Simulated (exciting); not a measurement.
# Core excitons at the O K edge of Al2O3

How far do the exchange and direct terms reshape the O K edge of Al2O3?

Program: exciting sodium. Level of theory: X-ray absorption, core-level Bethe-Salpeter equation, exchange and statically screened direct term, Tamm-Dancoff, all-electron LAPW+lo LDA. Results are calculated unless marked as measured.

## 1. The structure

Symmetry: P-6m2, No. 187, hexagonal system. The conventional cell has a = 2.884 Å, b = 2.884 Å, c = 9.337 Å, α = 90.00°, β = 90.00°, γ = 120.00°. Nearest to Al lie 6 O at 1.80 to 2.18 Å. O has 3 Al at 1.80 Å nearest. Nearest to O lie 6 Al at 2.18 Å. Farther neighbours and most contacts between anions are not listed.

Structure file:

```cif
data_structure
_symmetry_space_group_name_H-M 'P-6m2'
_symmetry_Int_Tables_number 187
_cell_length_a 2.8843
_cell_length_b 2.8843
_cell_length_c 9.3368
_cell_angle_alpha 90.000
_cell_angle_beta 90.000
_cell_angle_gamma 120.000
_cell_volume 67.27
loop_
_atom_site_label
_atom_site_type_symbol
_atom_site_symmetry_multiplicity
_atom_site_Wyckoff_symbol
_atom_site_fract_x
_atom_site_fract_y
_atom_site_fract_z
_atom_site_occupancy
Al1 Al 2 g 0.00000 0.00000 0.85001 1
O1 O 2 h 0.33333 0.66667 0.77768 1
O2 O 1 e 0.66667 0.33333 0.00000 1
```

Differences between curves are given as r.m.s. difference over r.m.s. height.

## 2. The self-consistent potential

The species files are the program's own, with muffin-tin radii set in the input.

Input file input.xml:

```
<input>
  <title>Al2O3</title>
  <structure speciespath="." autormt="false" epslat="1.0e-5">
    <crystal>
      <basevect>5.4505842057 0.0000000000 0.0000000000</basevect>
      <basevect>-2.7252921030 4.7203443876 0.0000000000</basevect>
      <basevect>0.0000000000 0.0000000000 17.6439088190</basevect>
    </crystal>
    <species speciesfile="Al.xml" rmt="1.910">
      <atom coord="0.0000000000 0.0000000000 0.8500076700"/>
      <atom coord="0.0000000000 0.0000000000 0.1499923300"/>
    </species>
    <species speciesfile="O.xml" rmt="1.384">
      <atom coord="0.3333333333 0.6666666667 0.7776830800"/>
      <atom coord="0.6666666667 0.3333333333 0.0000000000"/>
      <atom coord="0.3333333333 0.6666666667 0.2223169200"/>
    </species>
  </structure>
  <groundstate do="fromscratch" xctype="LDA_PW" ngridk="6 6 2" rgkmax="7" gmaxvr="14" nempty="8" swidth="0.001" maxscl="100" epsengy="1e-5"/>
</input>
```

The run is started by

```sh
$ OMP_NUM_THREADS=1 mpirun -n 2 exciting
```

Log:

```text
EXCITING SODIUM started
********************************************************************************
* Ground-state run starting from atomic densities                              *
********************************************************************************
+ Starting initialization                                                      +
 Lattice vectors (cartesian) :
      5.4505842057      0.0000000000      0.0000000000
     -2.7252921030      4.7203443876      0.0000000000
      0.0000000000      0.0000000000     17.6439088190
 Reciprocal lattice vectors (cartesian) :
      1.1527544700      0.6655431036     -0.0000000000
      0.0000000000      1.3310862071      0.0000000000
      0.0000000000     -0.0000000000      0.3561107333
 Unit cell volume                           :     453.9536822937
 Brillouin zone volume                      :       0.5464218556
 Species :    1 (Al)
     parameters loaded from                 :    Al.xml
     name                                   :    aluminium
     nuclear charge                         :     -13.00000000
     electronic charge                      :      13.00000000
     atomic mass                            :   49184.33493000
     muffin-tin radius                      :       1.91000000
     # of radial points in muffin-tin       :     300
     atomic positions (lattice) :
       1 :   0.00000000  0.00000000  0.00000000
       2 :   0.00000000  0.00000000  0.29998466
 Species :    2 (O)
     parameters loaded from                 :    O.xml
     name                                   :    oxygen
     nuclear charge                         :      -8.00000000
     electronic charge                      :       8.00000000
     atomic mass                            :   29165.12203000
     muffin-tin radius                      :       1.38400000
     # of radial points in muffin-tin       :     250
     atomic positions (lattice) :
       1 :   0.33333333  0.66666667  0.92767541
       2 :   0.66666667  0.33333333  0.14999233
       3 :   0.33333333  0.66666667  0.37230925
 Total number of atoms per unit cell        :       5
 Spin treatment                             :    spin-unpolarised
 Number of Bravais lattice symmetries       :      24
 Number of crystal symmetries               :      12
 k-point grid                               :       6    6    2
 Total number of k-points                   :      20
 k-point set is reduced with crystal symmetries
 R^MT_min * |G+k|_max (rgkmax)              :       7.00000000
 Species with R^MT_min                      :       2 (O)
 Maximum |G+k| for APW functions            :       5.05780347
 Maximum |G| for potential and density      :      14.00000000
 G-vector grid sizes                        :      25    25    80
 Total number of G-vectors                  :   20947
 Maximum angular momentum used for
     APW functions                          :       8
     computing H and O matrix elements      :       8
     potential and density                  :       8
     inner part of muffin-tin               :       2
 Total nuclear charge                       :     -50.00000000
 Total electronic charge                    :      50.00000000
 Total core charge                          :      14.00000000
 Total valence charge                       :      36.00000000
 Number of empty states                     :       8
 Total number of valence states             :      27
 Maximum Hamiltonian size                   :    1045
 Maximum number of plane-waves              :    1019
 Total number of local-orbitals             :      26
 Exchange-correlation type                  :       3
     Perdew-Wang, Phys. Rev. B 45, 13244 (1992)
 Smearing scheme                            :    Gaussian
 Smearing width                             :       0.00100000
 Using multisecant Broyden potential mixing
+ Ending initialization                                                        +
********************************************************************************
* Groundstate module started                                                   *
********************************************************************************
 Output level for this task is set to normal
+ Self-consistent loop started                                                 +
 Density and potential initialised from atomic data
+ SCF iteration number :    1                                                  +
 Total energy                               :      -715.32741825
 _______________________________________________________________
 Fermi energy                               :         0.03639610
 Kinetic energy                             :       705.20318179
 Coulomb energy                             :     -1359.91673053
 Exchange energy                            :       -56.89104390
 Correlation energy                         :        -3.72282561
 DOS at Fermi energy (states/Ha/cell)       :         0.00000000
 Electron charges :
     core                                   :        14.00000000
     core leakage                           :         0.00482530
     valence                                :        36.00000000
     interstitial                           :         7.78983870
     charge in muffin-tin spheres :
                  atom     1    Al          :        10.69324783
                  atom     2    Al          :        10.69324783
                  atom     3     O          :         7.03258451
                  atom     4     O          :         6.75849662
                  atom     5     O          :         7.03258451
     total charge in muffin-tins            :        42.21016130
     total charge                           :        50.00000000
 Estimated fundamental gap                  :         0.24176468
        valence-band maximum at    1      0.0000  0.0000  0.0000
     conduction-band minimum at    1      0.0000  0.0000  0.0000
[... further iterations ...]
| Convergence targets achieved. Performing final SCF iteration                 +
 Total energy                               :      -708.59055625
 _______________________________________________________________
 Fermi energy                               :         0.10969496
 Kinetic energy                             :       707.68445188
 Coulomb energy                             :     -1356.41177582
 Exchange energy                            :       -56.17174108
 Correlation energy                         :        -3.69149123
 DOS at Fermi energy (states/Ha/cell)       :         0.00000000
 Electron charges :
     core                                   :        14.00000000
     core leakage                           :         0.00457599
     valence                                :        36.00000000
     interstitial                           :         8.72870559
     charge in muffin-tin spheres :
                  atom     1    Al          :        10.88066802
                  atom     2    Al          :        10.88066802
                  atom     3     O          :         6.53790281
                  atom     4     O          :         6.43415274
                  atom     5     O          :         6.53790281
     total charge in muffin-tins            :        41.27129441
     total charge                           :        50.00000000
 Estimated fundamental gap                  :         0.17531912
        valence-band maximum at    6      0.8333  0.0000  0.0000
     conduction-band minimum at    1      0.0000  0.0000  0.0000
+ Self-consistent loop stopped                                                 +
 STATE.OUT is written
********************************************************************************
* Groundstate module stopped                                                   *
********************************************************************************
 Total time spent (seconds)                 :       277.62
| EXCITING SODIUM stopped                                                      =
```

The job ended after 4.7 min (2 MPI ranks of Arm Neoverse V1, shared host).

The mesh shows a gap of 4.77 eV. Core levels (Dirac, from the valence top):

| atom | level | energy (eV) |
| --- | --- | --- |
| Al | 1s1/2 | -1496.4 |
| Al | 2s1/2 | -99.7 |
| O | 1s1/2 | -499.3 |

## 3. A richer basis for the empty states

Each species file gets more local orbitals, built from u and its energy derivative at 0.15 Ha and u at 0.9 Ha.

input.xml is that of step 2.

Input file SPECIES.xml, added lines:

```
<lo l="L">  <!-- L = 0, 1, 2 -->
  <wf matchingOrder="0" trialEnergy="0.1500" searchE="false"/>
  <wf matchingOrder="1" trialEnergy="0.1500" searchE="false"/>
  <wf matchingOrder="0" trialEnergy="0.9000" searchE="false"/>
</lo>
```

The run is started by

```sh
$ OMP_NUM_THREADS=1 mpirun -n 2 exciting
```

Log:

```text
EXCITING SODIUM started
********************************************************************************
* Ground-state run starting from atomic densities                              *
********************************************************************************
+ Starting initialization                                                      +
[... lattice and species ...]
 Spin treatment                             :    spin-unpolarised
 Number of Bravais lattice symmetries       :      24
[...]
valence-band maximum at    6      0.8333  0.0000  0.0000
     conduction-band minimum at    1      0.0000  0.0000  0.0000
+ Self-consistent loop stopped                                                 +
 STATE.OUT is written
********************************************************************************
* Groundstate module stopped                                                   *
********************************************************************************
 Total time spent (seconds)                 :       257.40
| EXCITING SODIUM stopped                                                      =
[key lines of the parts left out:]
Total energy                               :      -708.59258973
Fermi energy                               :         0.11029447
```

Elapsed: 4.3 min, on 2 MPI ranks.

Against the first ground state the total energy moves by -11 meV an atom and the gap by 0.00 eV.

(Continued in part 2 of 3.)

[Banner, clock and machine lines of the logs are left out without a mark of their own.]

[Logs are printed without paths, hosts, clocks, repeated set-up lines and the standing remarks that a program may print on its own settings, such as how far it seeks lower states.]

[Hosts, paths, dates, database ids (printed as entryN), source tags and the programs' standing remarks are cut or masked in the printed files.]
